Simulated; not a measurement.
## MgSc2S4 (Fd-3m): Mg_i (6-fold void), q = 0

Wanted: the geometry of Mg_i (6-fold void) at charge 0 in MgSc2S4 (Fd-3m), and the states that it brings. We take a cell of 56 host atoms with 1 Mg put in.

Program: an electronic-structure code. Level of theory: plane-wave PAW DFT, PBEsol; relaxation and single points of a defect supercell. Results are calculated unless marked as measured.

## Step 1: The structure

The cell holds 57 atoms: 9 Mg, 16 Sc and 32 S. Cell: a = 10.581 Å, b = 10.581 Å, c = 10.581 Å, α = 90.0°, β = 90.0°, γ = 90.0°. It derives from MgSc2S4 (space group Fd-3m). Nearest the centre at fractional (0.250, 0.250, 0.008): Mg57 at 0.00 Å, S49 at 2.30 Å, S29 at 2.30 Å, S25 at 2.30 Å, S53 at 2.30 Å, Sc21 at 2.34 Å, Sc17 at 2.34 Å, Mg5 at 2.56 Å.

Known beforehand: the electronic dielectric constant, 6.61, and the static one, 15.67, from a response run on this crystal (DFPT, PBEsol) at that run's own cell.

The cell's shortest repeat is 10.6 Å.

## Step 2: Relaxation, PBEsol

Each atom starts 0.05 Å or so off its site in a random direction: a symmetric start keeps its symmetry, and would miss off-centre moves and Jahn–Teller distortions. Forces are taken at one point at (¼, ¼, ¼).

q0.relax/input.yaml

```yaml
crystal:
  lattice:
    - [10.58071308, 0.0, 0.0]
    - [0.0, 10.58071308, 0.0]
    - [0.0, 0.0, 10.58071308]
  atoms:
    - { symbol: Mg, position: [0.0, 0.0, 0.0] }
    - { symbol: Mg, position: [0.0, 0.5, 0.5] }
    - { symbol: Mg, position: [0.5, 0.0, 0.5] }
    - { symbol: Mg, position: [0.5, 0.5, 0.0] }
    - { symbol: Mg, position: [0.25, 0.25, 0.25] }
    - { symbol: Mg, position: [0.25, 0.75, 0.75] }
    - { symbol: Mg, position: [0.75, 0.25, 0.75] }
    - { symbol: Mg, position: [0.75, 0.75, 0.25] }
    - { symbol: Sc, position: [0.125, 0.125, 0.625] }
    - { symbol: Sc, position: [0.125, 0.625, 0.125] }
    - { symbol: Sc, position: [0.625, 0.125, 0.125] }
    - { symbol: Sc, position: [0.625, 0.625, 0.625] }
    - { symbol: Sc, position: [0.375, 0.375, 0.625] }
    - { symbol: Sc, position: [0.375, 0.875, 0.125] }
    - { symbol: Sc, position: [0.875, 0.375, 0.125] }
    - { symbol: Sc, position: [0.875, 0.875, 0.625] }
    - { symbol: Sc, position: [0.375, 0.125, 0.875] }
    - { symbol: Sc, position: [0.375, 0.625, 0.375] }
    - { symbol: Sc, position: [0.875, 0.125, 0.375] }
    - { symbol: Sc, position: [0.875, 0.625, 0.875] }
    - { symbol: Sc, position: [0.125, 0.375, 0.875] }
    - { symbol: Sc, position: [0.125, 0.875, 0.375] }
    - { symbol: Sc, position: [0.625, 0.375, 0.375] }
    - { symbol: Sc, position: [0.625, 0.875, 0.875] }
    - { symbol: S, position: [0.38308278, 0.11691722, 0.11691722] }
    - { symbol: S, position: [0.38308278, 0.61691722, 0.61691722] }
    - { symbol: S, position: [0.88308278, 0.11691722, 0.61691722] }
    - { symbol: S, position: [0.88308278, 0.61691722, 0.11691722] }
    - { symbol: S, position: [0.36691722, 0.36691722, 0.86691722] }
    - { symbol: S, position: [0.36691722, 0.86691722, 0.36691722] }
    - { symbol: S, position: [0.86691722, 0.36691722, 0.36691722] }
    - { symbol: S, position: [0.86691722, 0.86691722, 0.86691722] }
    - { symbol: S, position: [0.36691722, 0.13308278, 0.63308278] }
    - { symbol: S, position: [0.36691722, 0.63308278, 0.13308278] }
    - { symbol: S, position: [0.86691722, 0.13308278, 0.13308278] }
    - { symbol: S, position: [0.86691722, 0.63308278, 0.63308278] }
    - { symbol: S, position: [0.11691722, 0.11691722, 0.38308278] }
    - { symbol: S, position: [0.11691722, 0.61691722, 0.88308278] }
    - { symbol: S, position: [0.61691722, 0.11691722, 0.88308278] }
    - { symbol: S, position: [0.61691722, 0.61691722, 0.38308278] }
    - { symbol: S, position: [0.38308278, 0.38308278, 0.38308278] }
    - { symbol: S, position: [0.38308278, 0.88308278, 0.88308278] }
    - { symbol: S, position: [0.88308278, 0.38308278, 0.88308278] }
    - { symbol: S, position: [0.88308278, 0.88308278, 0.38308278] }
    - { symbol: S, position: [0.13308278, 0.36691722, 0.63308278] }
    - { symbol: S, position: [0.13308278, 0.86691722, 0.13308278] }
    - { symbol: S, position: [0.63308278, 0.36691722, 0.13308278] }
    - { symbol: S, position: [0.63308278, 0.86691722, 0.63308278] }
    - { symbol: S, position: [0.13308278, 0.13308278, 0.86691722] }
    - { symbol: S, position: [0.13308278, 0.63308278, 0.36691722] }
    - { symbol: S, position: [0.63308278, 0.13308278, 0.36691722] }
    - { symbol: S, position: [0.63308278, 0.63308278, 0.86691722] }
    - { symbol: S, position: [0.11691722, 0.38308278, 0.11691722] }
    - { symbol: S, position: [0.11691722, 0.88308278, 0.61691722] }
    - { symbol: S, position: [0.61691722, 0.38308278, 0.61691722] }
    - { symbol: S, position: [0.61691722, 0.88308278, 0.11691722] }
  supercell: [1, 1, 1]
  defects: [{ interstitial: { symbol: Mg, position: [0.25, 0.25, 0.007651] } }]
basis:
  ecutwfc: 420
  xc_grid: 2
hamiltonian:
  xc: pbesol
kpoints:
  mp_grid: { grid: [1, 1, 1], shift: [0.25, 0.25, 0.25] }
scf:
  occupations: { method: fixed }
  max_iter: 60
output:
  forces: true
  charged_corrections: { epsilon: 6.61, static_epsilon: 15.67 }
relax:
  f_tol: 0.02
  max_steps: 80
  random_displacement: { amplitude: 0.05, seed: 7840 }
checkpoint:
  write: "../q0.relax.run"
  compress: false
  write_wavefunctions: true
  write_every: 100000
```

On the command line:

```bash
$ dft run input.yaml --threads 4 --pin off --max-ram 14131MiB --backend cpu --events-out ev --progress --plain --runs-dir out
```

Numbers of over 12 decimals in the logs are rounded to 6 here.

Output:

```text
[... repeated set-up lines and file paths are left out, and long positions are rounded to six places ...]
Engine: dft, aarch64-unknown-linux-gnu
Pseudopotentials: kind: paw
Pseudopotential: Mg, paw, valence charge 10, recommended cutoff 420 eV (normal), Mg.paw
Pseudopotential: Sc, paw, valence charge 11, recommended cutoff 420 eV (normal), Sc.paw
Pseudopotential: S, paw, valence charge 6, recommended cutoff 420 eV (normal), S.paw
Functional definition: PBEsol
  exchange = pbesol_x
  correlation = pbesol_c
Crystal: 57 atoms, lattice volume = 1184.527 Å³
Basis set: ecut = 420 eV, 23031 PW (Γ), exchange–correlation on 144×144×144 points (8 copies of the dense FFT grid, shifted against one another)
Bands: 286, of which v1, the nominal top of the filled ones, is band 229 counted from 1 (228 counted from 0)
Symmetry: 1 space group operations
k-points: 1
Non-local potential: Mg, projectors of the file, l = 0: 3, l = 1: 2, l = 2: 1
Non-local potential: Sc, projectors of the file, l = 0: 3, l = 1: 2, l = 2: 3, l = 3: 1
Non-local potential: S, projectors of the file, l = 0: 2, l = 1: 2, l = 2: 2
PAW form: soft (Blöchl's): semilocal exchange-correlation on the pseudo side does not see the compensation charge
PAW frozen core: Mg, regenerated for the run's functional, and the local potential with it (the file was generated under x = pbe(κ = 0.804, μ = 0.219515), c = pbe(β = 0.066725))
PAW frozen core: Sc, regenerated for the run's functional, and the local potential with it (the file was generated under x = pbe(κ = 0.804, μ = 0.219515), c = pbe(β = 0.066725))
PAW frozen core: S, regenerated for the run's functional, and the local potential with it (the file was generated under x = pbe(κ = 0.804, μ = 0.219515), c = pbe(β = 0.066725))
PAW one-centre angular grid: Mg, 110 points (default); XC on 64 Gauss nodes
PAW one-centre angular grid: Sc, 590 points (default); XC on 64 Gauss nodes
PAW one-centre angular grid: S, 110 points (default); XC on 64 Gauss nodes
Initial density: superposition of atomic densities (neutral atoms: chi_scale 0, normalization atom), corrected by the library's trained network
Initial wavefunctions: pseudopotential atomic-orbital guess
Functional: x = pbesol(κ = 0.804, μ = 0.123457), c = pbesol(β = 0.046)
SCF iter   1: F=—  HF=-79405.064013 eV  |F-HF|=—  |Δ(HF+E_count)|=         —  Δρ=7.42e-3  dr2=1.50e0  ethr=1.77e-3  ⟨swp⟩=4.0  Hψ=796  notcnv=0  defer=54
preconditioner: auto → Resta (q_TF=auto, 2.329 Å⁻¹)  ε∞=6.2  [insulator: Δε(μ)=0.168 eV  Ē_g=7.597 eV  n_scr=250 (ndim 8)  ℏωp=17.3 eV  f_vac=0.020  ε∞_Penn≈6.2]
SCF iter   2: F=—  HF=-79404.854372 eV  |F-HF|=—  |Δ(HF+E_count)|=   2.10e-1  Δρ=4.20e-3  dr2=3.83e-1  ethr=3.28e-4  ⟨swp⟩=3.0  Hψ=460  notcnv=0  defer=55
SCF iter   3: F=—  HF=-79404.809812 eV  |F-HF|=—  |Δ(HF+E_count)|=   4.46e-2  Δρ=2.40e-3  dr2=1.42e-1  ethr=8.36e-5  ⟨swp⟩=4.0  Hψ=454  notcnv=0  defer=55
SCF iter   4: F=—  HF=-79404.805495 eV  |F-HF|=—  |Δ(HF+E_count)|=   4.32e-3  Δρ=2.25e-3  dr2=1.61e-1  ethr=3.10e-5  ⟨swp⟩=3.0  Hψ=415  notcnv=0  defer=55
SCF iter   5: F=—  HF=-79404.795237 eV  |F-HF|=—  |Δ(HF+E_count)|=   1.03e-2  Δρ=5.88e-4  dr2=5.88e-3  ethr=3.10e-5  ⟨swp⟩=3.0  Hψ=239  notcnv=0  defer=55
SCF iter   6: F=—  HF=-79404.795534 eV  |F-HF|=—  |Δ(HF+E_count)|=   2.97e-4  Δρ=2.78e-4  dr2=1.13e-3  ethr=1.28e-6  ⟨swp⟩=2.0  Hψ=307  notcnv=0  defer=55
SCF iter   7: F=—  HF=-79404.795721 eV  |F-HF|=—  |Δ(HF+E_count)|=   1.87e-4  Δρ=7.93e-5  dr2=1.23e-4  ethr=2.47e-7  ⟨swp⟩=2.0  Hψ=363  notcnv=0  defer=55
SCF iter   8: F=—  HF=-79404.795743 eV  |F-HF|=—  |Δ(HF+E_count)|=   2.13e-5  Δρ=2.90e-5  dr2=1.56e-5  ethr=2.68e-8  ⟨swp⟩=2.0  Hψ=411  notcnv=0  defer=55
SCF iter   9: F=-79404.795752 eV  HF=-79404.795751 eV  |F-HF|=1.03e-6  |Δ(HF+E_count)|=   8.64e-6  Δρ=1.13e-5  dr2=2.41e-6  ethr=2.18e-9  ⟨swp⟩=5.0  Hψ=897  notcnv=0
SCF 1 converged in 9 iterations: F = -79404.795752 eV  dr2 = 2.41e-6
  greatest PAW one-centre occupation: 1.000 electrons in one spin orbital (limit 2), on the Mg atom at site 56 (counted from 0), in its partial waves of l = 1
relax step   1: F+E_penalty+E_count = -79404.79575225 eV  Δ(F+E_penalty+E_count) = +0.000e0 eV  max|allowed force component| = 3.148e0 eV/Å  Δτ_max = 0.0000 Å  (9 SCF iters, dr2 threshold 1.00e-5 eV, accepted)
[... the SCF cycles and remarks between the steps are left out from here to the last step ...]
relax step   2: F+E_penalty+E_count = -79406.88846828 eV  Δ(F+E_penalty+E_count) = -2.093e0 eV  max|allowed force component| = 1.346e0 eV/Å  Δτ_max = 0.1954 Å  (7 SCF iters, dr2 threshold 1.00e-4 eV, accepted)
relax step   3: F+E_penalty+E_count = -79407.37424592 eV  Δ(F+E_penalty+E_count) = -4.858e-1 eV  max|allowed force component| = 1.005e0 eV/Å  Δτ_max = 0.2000 Å  (7 SCF iters, dr2 threshold 1.00e-4 eV, accepted)
relax step   4: F+E_penalty+E_count = -79407.58631407 eV  Δ(F+E_penalty+E_count) = -2.121e-1 eV  max|allowed force component| = 1.241e-1 eV/Å  Δτ_max = 0.1318 Å  (6 SCF iters, dr2 threshold 1.00e-4 eV, accepted)
relax step   5: F+E_penalty+E_count = -79407.59078843 eV  Δ(F+E_penalty+E_count) = -4.474e-3 eV  max|allowed force component| = 1.039e-1 eV/Å  Δτ_max = 0.0519 Å  (8 SCF iters, dr2 threshold 9.63e-7 eV, accepted)
relax step   6: F+E_penalty+E_count = -79407.59514886 eV  Δ(F+E_penalty+E_count) = -4.360e-3 eV  max|allowed force component| = 1.903e-2 eV/Å  Δτ_max = 0.0307 Å  (7 SCF iters, dr2 threshold 6.75e-7 eV, accepted)
iter 1 solved again at ethr=1.43e-10 eV; its pass at ethr=3.10e-3 eV (dr2=6.57e-7 eV) is discarded
SCF iter   1: F=—  HF=-79407.596009 eV  |F-HF|=—  |Δ(HF+E_count)|=         —  Δρ=5.11e-6  dr2=6.60e-7  ethr=1.43e-10  ⟨swp⟩=1.0  Hψ=698  notcnv=0  defer=52
SCF iter   2: F=—  HF=-79407.595149 eV  |F-HF|=—  |Δ(HF+E_count)|=   8.60e-4  Δρ=2.89e-6  dr2=2.34e-7  ethr=1.43e-10  ⟨swp⟩=2.0  Hψ=463  notcnv=0  defer=52
SCF iter   3: F=-79407.595149 eV  HF=-79407.595149 eV  |F-HF|=1.49e-8  |Δ(HF+E_count)|=   5.52e-9  Δρ=1.54e-6  dr2=4.76e-8  ethr=2.18e-11  ⟨swp⟩=4.0  Hψ=916  notcnv=0
SCF 7 converged in 3 iterations: F = -79407.595149 eV  dr2 = 4.76e-8
relax step   7: F+E_penalty+E_count = -79407.59514931 eV  Δ(F+E_penalty+E_count) = -4.437e-7 eV  max|allowed force component| = 1.905e-2 eV/Å  Δτ_max = 0.0000 Å  (3 SCF iters, accepted)
NSCF: frozen V_eff on 1 k-points
the band table was solved once a step of the walk had ended and its energy, with any forces and stress, was formed, with the checks that follow a solve (1206 applications of the Hamiltonian). They found nothing against the state; [...]
SCF converged after 3 iterations
Free energy (F): -79407.595149 eV
Harris-Foulkes:  -79407.595149 eV  (|F-HF|=1.49e-8)
Internal energy: -79407.595149 eV  (E = F + TS)
E sigma→0 (E₀):  -79407.595149 eV
Fermi energy:    7.969739 eV
--- Per-component energies (eV) ---
  E_band       = -6065.651954
  E_kinetic    = 8333.809248
  E_local      = -34954.643918  (includes V_loc(G=0)·N_el)
  E_nonlocal   = 3078.580606
  E_hartree    = 12476.669255
  E_xc         = -5032.210968
  E_vxc        = -5246.333428  (∫ρ·V_xc dr)
  E_paw        = -36123.471805  (= ΣΔE_a)
  E_vpaw       = -2230.405892  (= ΣTr[D̂ρ^β])
  E_aug_tail   = 0.000182  (compensation charges beyond the density's cutoff)
  E_ewald      = -27190.904289
  E_core_change = 4.576539  (= ΣΔE_core)
  E_smearing   = -0.000000  (= −TS)
  E_closure    = 0.000000  (closes the sum)
  Σ components = -79407.595149   (vs F -79407.595149, Δ=0.00e0)
--- Forces (eV/Å), atoms counted from 1 ---
  atom   1  Mg     0.00136370    -0.00180027     0.00445786
  atom   2  Mg    -0.00020964     0.00167112    -0.00398979
  [... 1 atom left out ...]
  atom   4  Mg    -0.00011876    -0.00345457     0.00318114
  atom   5  Mg    -0.00127524     0.00051556    -0.01491878
  [... 11 atoms left out ...]
  atom  17  Sc    -0.00168475     0.00374673    -0.00296088
  [... 3 atoms left out ...]
  atom  21  Sc     0.00017905     0.00118919    -0.00166493
  [... 3 atoms left out ...]
  atom  25  S      0.00567652     0.00493722     0.00100410
  [... 3 atoms left out ...]
  atom  29  S      0.01904943     0.01803308     0.01403075
  [... 19 atoms left out ...]
  atom  49  S     -0.00780135    -0.00679107    -0.00083908
  [... 3 atoms left out ...]
  atom  53  S      0.00462170     0.00147861     0.00296775
  [... 3 atoms left out ...]
  atom  57  Mg    -0.00926378    -0.00661871     0.00440591
  max |Σ_I F_I| component: 1.20e-4 eV/Å
--- Band table (eV) ---
  k-point 0: bands = ["-68.4593", "-68.2314", "-68.1934", "-68.1782", [... 278 left out ...] "10.2868", "10.3346", "10.3656", "10.3931"]
--- Relaxed structure (7 steps of the walk, 7 accepted, 0 SCFs on fresh bases) ---
  F+E_penalty+E_count = -79407.59514931 eV   max|allowed force component| = 1.905e-2 eV/Å
  atoms:
    - { symbol: Mg, position: [-0.000602, -0.000156, -7.688973026079553e-5] }
    - { symbol: Mg, position: [-0.005986, 0.505726, 0.496626] }
    [... 1 atom left out ...]
    - { symbol: Mg, position: [0.500355, 0.500787, -0.000975] }
    - { symbol: Mg, position: [0.249136, 0.249386, 0.291274] }
    [... 11 atoms left out ...]
    - { symbol: Sc, position: [0.390909, 0.107769, 0.848846] }
    [... 3 atoms left out ...]
    - { symbol: Sc, position: [0.107546, 0.391134, 0.848666] }
    [... 3 atoms left out ...]
    - { symbol: S, position: [0.384557, 0.114789, 0.130495] }
    [... 3 atoms left out ...]
    - { symbol: S, position: [0.363161, 0.363504, 0.867392] }
    [... 19 atoms left out ...]
    - { symbol: S, position: [0.136486, 0.136789, 0.866876] }
    [... 3 atoms left out ...]
    - { symbol: S, position: [0.114470, 0.384951, 0.130506] }
    [... 3 atoms left out ...]
    - { symbol: Mg, position: [0.249971, 0.250328, 0.027257] }
```

Run time: 2 min. Hardware: 4 threads of Arm Neoverse V1, shared host; peak memory 2 GiB.

The steps of the relaxation:

```csv
step,energy less that of the first step (eV),largest force component (eV/Å)
1,0.0000,3.1484
2,-2.0927,1.3464
3,-2.5785,1.0054
4,-2.7906,0.1241
5,-2.7950,0.1039
6,-2.7994,0.0190
7,-2.7994,0.0190
```

The atoms that moved most (Å, from the sites as typed, ahead of the random displacement, the mean shift of all atoms taken out):

| atom | dx | dy | dz | length |
| --- | --- | --- | --- | --- |
| Mg5 | -0.005 | -0.006 | 0.428 | 0.428 |
| Sc21 | -0.181 | 0.171 | -0.287 | 0.380 |
| Sc17 | 0.172 | -0.182 | -0.286 | 0.380 |
| Mg57 | 0.003 | 0.004 | 0.199 | 0.199 |
| S45 | -0.003 | 0.008 | -0.160 | 0.160 |
| S33 | 0.007 | -0.003 | -0.158 | 0.158 |
| S53 | -0.022 | 0.020 | 0.135 | 0.138 |
| S25 | 0.019 | -0.022 | 0.135 | 0.138 |

The largest force component ends at 0.0190 eV/Å, within the tolerance of 0.02 eV/Å. The energy fell by 2.80 eV, counted from the randomly displaced start.

Neighbours of Mg57 at the end:

```
atom  distance (Å)
 S25         2.297
 S53         2.297
 S29         2.394
 S49         2.401
 Mg5         2.794
Sc21         2.839
Sc17         2.839
 Mg4         3.759
 Mg1         3.760
```

(Continued in part 2 of 2.)

[Logs are printed without paths, hosts, clocks, repeated set-up lines and the standing remarks that a program may print on its own settings, such as how far it seeks lower states.]

[Hosts, paths, dates, database ids (printed as entryN), source tags and the programs' standing remarks are cut or masked in the printed files.]

[A defect's name tells the site on which it was built; relaxed atoms can leave that site.]

[For some hosts the program warned that the k-mesh of the response run may be too coarse for force constants and the static dielectric constant; such warnings are not shown here.]
